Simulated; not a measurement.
# Charge state −1 of Ge_Al in Al2O3 (R-3c), part 2 of 2

Aim: the structure, spin and electronic states of Ge_Al in Al2O3 (R-3c) with charge −1. The model is a cell of 80 host atoms with 1 Al taken out and 1 Ge put in.

Plane-wave PAW DFT, PBEsol; relaxation and single points of a defect supercell at fixed charge in a uniform background.

So far: Starting point; Geometry, PBEsol.

## 3. Single point on the relaxed structure

Level of this step: plane-wave PAW DFT, PBEsol; single point of a charged defect supercell on the structure relaxed with PBEsol; PAW set soft_1.

Defect states can disperse in a cell of this size, so the energy is taken again at a 2×2×2 shifted mesh, on the relaxed structure. This run also reports how far each state near the gap is spread.

The sampling is now a 2×2×2 shifted mesh.

File qm1.point/input.yaml:

```yaml
crystal:
  checkpoint: "../qm1.relax.run"
  host: checkpoint
total_charge: -1
basis:
  ecutwfc: 420
  xc_grid: 2
hamiltonian:
  xc: pbesol
  pseudopotentials: { kind: paw, paw: { folder: soft_1 }, xc_functional: pbe }
kpoints:
  mp_grid: { grid: [2, 2, 2], shift: [0.5, 0.5, 0.5] }
scf:
  occupations: { method: fermi_dirac, width: 0.01 }
  max_iter: 100
output:
  forces: true
  eigenvalues: true
  charged_corrections:
    epsilon: [3.29, 3.29, 3.26]
    static_epsilon: [9.66, 9.66, 11.75]
    defect_position: [0.426023, 0.426023, 0.426023]
  eigenstates: { localisation: true }
  populations: true
  band_densities: [{ bands: [v1, v1] }, { bands: [c1, c1] }]
  write_density: true
  write_potential: true
  volumetric_format: npy
checkpoint:
  read: "../qm1.relax.run"
  write: "../qm1.point.run"
  compress: false
  write_wavefunctions: false
  write_every: 100000
```

On the command line:

```bash
> dft run input.yaml --threads 4 --pin off --max-ram 7536MiB --backend cpu --events-out ev --progress --plain --runs-dir out
```

Numbers of over 12 decimals in the logs are rounded to 6 here.

The log of the run:

```text
[...]
crystal.checkpoint: the structure is that of <dir>, a `relax` run, at its step 8: its result, under pbesol at a charge of -1 e; 80 atoms read, 0 with a starting moment; crystal.structure_sha256 for this input is
[...]
Crystal: 80 atoms, lattice volume = 684.717 Å³
Basis set: ecut = 420 eV, 13355 PW (Γ), exchange–correlation on 144×144×144 points (8 copies of the dense FFT grid, shifted against one another)
Bands: 278, of which v1, the nominal top of the filled ones, is band 198 counted from 1 (197 counted from 0)
Symmetry: 1 space group operations
[...]
k-points: 4 of 8 (time reversal used)
[...]
SCF iter   6: F=-47542.434339 eV  HF=-47542.434339 eV  |F-HF|=9.03e-9  |Δ(HF+E_count)|=   6.40e-8  Δρ=2.81e-6  dr2=4.56e-8  ethr=2.53e-11  ⟨swp⟩=14.0  Hψ=7657  notcnv=0
SCF 1 converged in 6 iterations: F = -47542.434339 eV  dr2 = 4.56e-8
[...]
SCF converged after 6 iterations
Free energy (F): -47542.434339 eV
[...]
Internal energy: -47542.434339 eV  (E = F + TS)
E sigma→0 (E₀):  -47542.434339 eV
Fermi energy:    12.613893 eV
[...]
--- Forces (eV/Å), atoms counted from 1 ---
  atom   1  Al     0.00002132    -0.00020114     0.02431315
  atom   2  Ge     0.00292233    -0.00068874    -0.03628417
  [... 15 atoms left out ...]
  atom  18  O     -0.00002964    -0.02025445    -0.03125942
  [... 1 atom left out ...]
  atom  20  O     -0.01728054    -0.04475349     0.05274857
  [... 4 atoms left out ...]
  atom  25  O     -0.02006248     0.00934757    -0.03199197
  atom  26  O     -0.02857675     0.03855965     0.05373489
  [... 20 atoms left out ...]
  atom  47  O      0.01778544     0.01228093    -0.03264455
  [... 1 atom left out ...]
  atom  49  O      0.04498296     0.00593228     0.05321565
  [... 3 atoms left out ...]
  atom  53  Al    -0.02720247     0.01232815     0.00232186
  [... 9 atoms left out ...]
  atom  63  Al     0.00239940    -0.02978714     0.00391153
  [... 17 atoms left out ...]
  max |Σ_I F_I| component: 1.81e-5 eV/Å
[...]
F Makov-Payne    = n/a  (the rows are of the electrons' constant alone; dft place-levels tells what screens the charge)
[...]
--- Band table (eV) ---
[...]
[... further k-points left out ...]
--- Löwdin populations: 80 sites ---
  site symbol       q [e]
     0     Al      1.7726
     1     Ge     13.1642
  [... 15 atoms left out ...]
    17      O      6.7739
  [... 1 atom left out ...]
    19      O      6.7686
  [... 4 atoms left out ...]
    24      O      6.7739
    25      O      6.7686
  [... 20 atoms left out ...]
    46      O      6.7739
  [... 1 atom left out ...]
    48      O      6.7687
  [... 3 atoms left out ...]
    52     Al      1.7585
  [... 9 atoms left out ...]
    62     Al      1.7585
  [... 17 atoms left out ...]
  spilling = 0.007815 (of n_electrons = 396.000000)
--- Band densities, each state counted as filled ---
  window                                       electrons  max residual (eV)  cut levels
  bands: [v1, v1]                               2.000000             2.0e-9           0
  bands: [c1, c1]                               2.000000             1.0e-4           0
```

Elapsed: 81 s, on 4 threads of Arm Neoverse V1, shared host; peak memory 3.6 GiB; 5 min of CPU time.

Reading the cycles: dr2 is the Hartree energy of the density residual (eV), the measure of convergence; HF is the Harris–Foulkes estimate of the energy, which meets the free energy F at convergence.

Under PBEsol at a 2×2×2 shifted mesh the largest force component on this structure is 0.05 eV/Å.

From eigenstates.tsv, first k-point; energies on the run's zero. The participation number counts the atoms that a state is spread over, of 80; bands count from 0.

```csv
spin,band,energy (eV),occupation,participation,largest share on,share
both,192,7.479,2.00,22.9,O47,0.10
both,193,7.542,2.00,25.0,O25,0.09
both,194,7.586,2.00,42.1,O18,0.05
both,195,7.695,2.00,27.7,O79,0.07
both,196,7.745,2.00,22.4,O47,0.09
both,197,11.003,2.00,6.0,Ge2,0.32
both,198,14.104,0.00,65.5,Ge2,0.06
both,199,14.687,0.00,7.6,Ge2,0.34
both,200,15.690,0.00,71.3,Ge2,0.04
both,201,15.706,0.00,8.0,Ge2,0.31
both,202,15.713,0.00,8.1,Ge2,0.31
```

Under PBEsol at the first k-point of a 2×2×2 shifted mesh, the highest filled state is spread over 6 of 80 atoms, and the lowest empty one, 3.10 eV above it, is spread over 65 of 80 atoms.

Löwdin populations of the atoms near the centre, and their excess over far atoms of the same element, which can also hold differences between inequivalent host sites (the log counts sites from 0):

```
atom  distance from the centre (Å)  electrons  excess
 Ge2                          0.27     13.164       -
 O47                          2.11      6.774  -0.004
 O25                          2.11      6.774  -0.005
 O18                          2.11      6.774  -0.004
 O26                          2.15      6.769  -0.010
 O49                          2.15      6.769  -0.010
 O20                          2.16      6.769  -0.010
 Al1                          2.57      1.773   0.020
```

Smooth density of the highest filled band in the ac plane at fractional y = 0.426, through the centre, with atoms of Ge and O and Al within 0.45 Å of it.

Values in Å⁻³, 13 rows by 16 columns, each cell a mean:
```
 0.00  0.00  0.00  0.00  0.00  0.00  0.00  0.00  0.00  0.00  0.00  0.00  0.00  0.00  0.00  0.00
 0.00  0.00  0.00  0.00  0.00  0.00  0.00  0.00  0.00  0.00  0.00  0.00  0.00  0.00  0.00  0.00
 0.00  0.00  0.01  0.02  0.00  0.00  0.00  0.00  0.00  0.00  0.00  0.00  0.00  0.00  0.00  0.00
 0.00  0.00  0.01  0.04  0.01  0.00  0.00  0.00  0.00  0.00  0.00  0.00  0.00  0.00  0.00  0.00
 0.00  0.00  0.00  0.00  0.14  0.07  0.00  0.00  0.00  0.00  0.00  0.00  0.00  0.00  0.00  0.00
 0.00  0.00  0.00  0.00  0.01  0.02  0.04  0.03  0.01  0.00  0.00  0.00  0.00  0.00  0.00  0.00
 0.00  0.00  0.00  0.00  0.01  0.10  0.07  0.08  0.06  0.01  0.00  0.00  0.00  0.00  0.00  0.00
 0.00  0.00  0.00  0.00  0.00  0.04  0.07 -0.17  0.15  0.02  0.00  0.00  0.00  0.00  0.00  0.00
 0.00  0.00  0.00  0.00  0.00  0.00  0.03  0.10  0.11  0.03  0.00  0.00  0.00  0.00  0.00  0.00
 0.00  0.00  0.00  0.00  0.00  0.00  0.00  0.01  0.02  0.01  0.00  0.00  0.00  0.00  0.00  0.00
 0.00  0.00  0.00  0.00  0.00  0.00  0.00  0.01  0.03  0.01  0.00  0.00  0.00  0.00  0.00  0.00
 0.00  0.00  0.00  0.00  0.00  0.00  0.00  0.00  0.01  0.01  0.00  0.00  0.00  0.00  0.00  0.00
 0.00  0.00  0.00  0.00  0.00  0.00  0.00  0.00  0.00  0.00  0.00  0.00  0.00  0.00  0.00  0.00
```
Columns run along a (10.3 Å), rows up along c (10.3 Å). Atoms in or near the plane, at fractional coordinates: Ge at (0.44, 0.44), O at (0.03, 0.22), O at (0.28, 0.13), Al at (0.42, 0.93), O at (0.02, 0.72), O at (0.25, 0.66), Al at (0.93, 0.43), O at (0.53, 0.21), O at (0.78, 0.13), Al at (0.92, 0.93), O at (0.53, 0.72), O at (0.78, 0.62).

Smooth density of the lowest empty band in the ac plane at fractional y = 0.426, through the centre, with atoms of Ge and O and Al within 0.45 Å of it.

Ten steps, logarithmic in the rise over the least value, from '_' (0.00 Å⁻³) to '@' (0.18 Å⁻³), each cell a mean:
```
________________________..............__________________..
____________________....__......__________________________
____________________........::::..________________________
____..______________....::::--::::........________________
____........______________..::::::::........______________
____..::----..__________................____..__________..
::____..--====::--..____..==**==..__..__________________..
....____..--==--++==__::::::****==________..::..__________
____________....====..==++==------..______..----..________
__________....::--::::++####**++--........__..::..________
..________..::==++++::**%%@@%%##**==::....____________....
......______..==**##**==##@@@@@@##**==..____......__......
......________::++%%@@####%%@@@@%%##++::______..::........
......______....--##@@@@######%%%%##++--__..____::::..__..
........______....==%%@@@@%%++++****++==....____..::::....
..........________..++##@@@@##==--======::..____..::::....
__........__________::==++****++::..::::::::..__......____
..______________________..----::..____......____..______..
--::____________________..++##**--______________________::
::::__________..::..______..==++==..________::::__________
______________..::::______....::::__________..::..________
________________....______..::----::....______....________
________________________....::::----::..__________________
______________________..........::::::..______________....
```
Columns run along a (10.3 Å), rows up along c (10.3 Å). Atoms in or near the plane, at fractional coordinates: Ge at (0.44, 0.44), O at (0.03, 0.22), O at (0.28, 0.13), Al at (0.42, 0.93), O at (0.02, 0.72), O at (0.25, 0.66), Al at (0.93, 0.43), O at (0.53, 0.21), O at (0.78, 0.13), Al at (0.92, 0.93), O at (0.53, 0.72), O at (0.78, 0.62).

Valence density in the ac plane at fractional y = 0.426, through the centre, with atoms of Ge and O and Al within 0.45 Å of it. It is the smooth field of the valence electrons, not physical close to the nuclei.

Ten steps, logarithmic in the rise over the least value, from '0' (0 e/Å³) to '9' (29 e/Å³), each cell a mean:
```
00000111110000000000111100000
00000122210000000000122110000
00000012211000000000122211000
00000001111110000000011211110
10000111111112110000001111122
32001222100123321000111101134
54201244321124553100133210135
54310245531012454210245431013
23310124542101233210135542001
01110001232100011110013443100
00000000112210000000001222100
00000000012442100000000011100
00000111113798310000111100000
00000122111599721000122110000
00000122211247631000122210000
00000011111112221000011211110
10000000110111110000001111122
32000011100123321000111101134
54200123321124543100133210134
55310134542113554210245431013
23310024553101244310135542001
01110002443200012210013443100
00000000122210000000001222100
00000000011100000000000011100
```
Columns run along a (10.3 Å), rows up along c (10.3 Å). Atoms in or near the plane, at fractional coordinates: Ge at (0.44, 0.44), O at (0.03, 0.22), O at (0.28, 0.13), Al at (0.42, 0.93), O at (0.02, 0.72), O at (0.25, 0.66), Al at (0.93, 0.43), O at (0.53, 0.21), O at (0.78, 0.13), Al at (0.92, 0.93), O at (0.53, 0.72), O at (0.78, 0.62).

From the caveats of place-levels on the PBEsol run of this state at a 2×2×2 shifted mesh, each cut to its opening words:

- charge −1: its alignment with the host at atomic sites is doubtful: the mean over the far sites moves by -0.0723 eV from their farther parts to their nearer, more than [...]
- charge −1: its displacements don't fall off away from the defect: farther atoms stand 0.014 Å off the host's places

## 4. Results

| Property | Result |
| --- | --- |
| charge | −1 |
| total moment | none, the run has no spin polarisation |
| energy gained in the first finished relaxation of this state as set up | 4.91 eV, from the randomly displaced start |
| largest displacement from the ideal sites | 0.31 Å |
| neighbours of Ge2 | O 2.06, O 2.06, O 2.06, O 2.30, O 2.30, O 2.30 Å |
| correction by place-levels, image charge and alignment (PBEsol) | 0.10 eV |
| move of Ge2 off its site | 0.27 Å |
| highest filled state at the first k-point | spread over 6 of 80 atoms |
| lowest empty state at the first k-point | 3.10 eV above it, spread over 65 of 80 atoms |

What this shows: At charge −1 the cell relaxes by 4.91 eV from its start (a figure that depends in part on that start) in its first finished relaxation; after the last one (PBEsol) atoms stand up to 0.31 Å from the ideal sites; at the first k-point the highest filled state is spread over 6 of 80 atoms and the lowest empty one lies 3.10 eV above it. place-levels (PBEsol) holds charge −1 at 0 μB, and puts (0/−1) at 4.09 eV (no change of the lowest state) above the valence top, with a gap of 6.04 eV. The energy fell by 4.914 eV from the randomly displaced start; against the sites as typed, O49 ends farthest off, by 0.31 Å, once the mean shift is taken out. Against a neutral run at the same places, place-levels reads the difference in charge as narrow (1.20 Å where it is widest against the cell, wide from 1.36 Å); the carrier so read can be that of either run. What this leaves open: PBEsol makes the gap too small and tends to spread out bound carriers.

[Logs are printed without paths, hosts, clocks, repeated set-up lines and the standing remarks that a program may print on its own settings, such as how far it seeks lower states.]

[Hosts, paths, dates, database ids (printed as entryN), source tags and the programs' standing remarks are cut or masked in the printed files.]

[A defect's name tells the site on which it was built; relaxed atoms can leave that site.]

[For some hosts the program warned that the k-mesh of the response run may be too coarse for force constants and the static dielectric constant; such warnings are not shown here.]
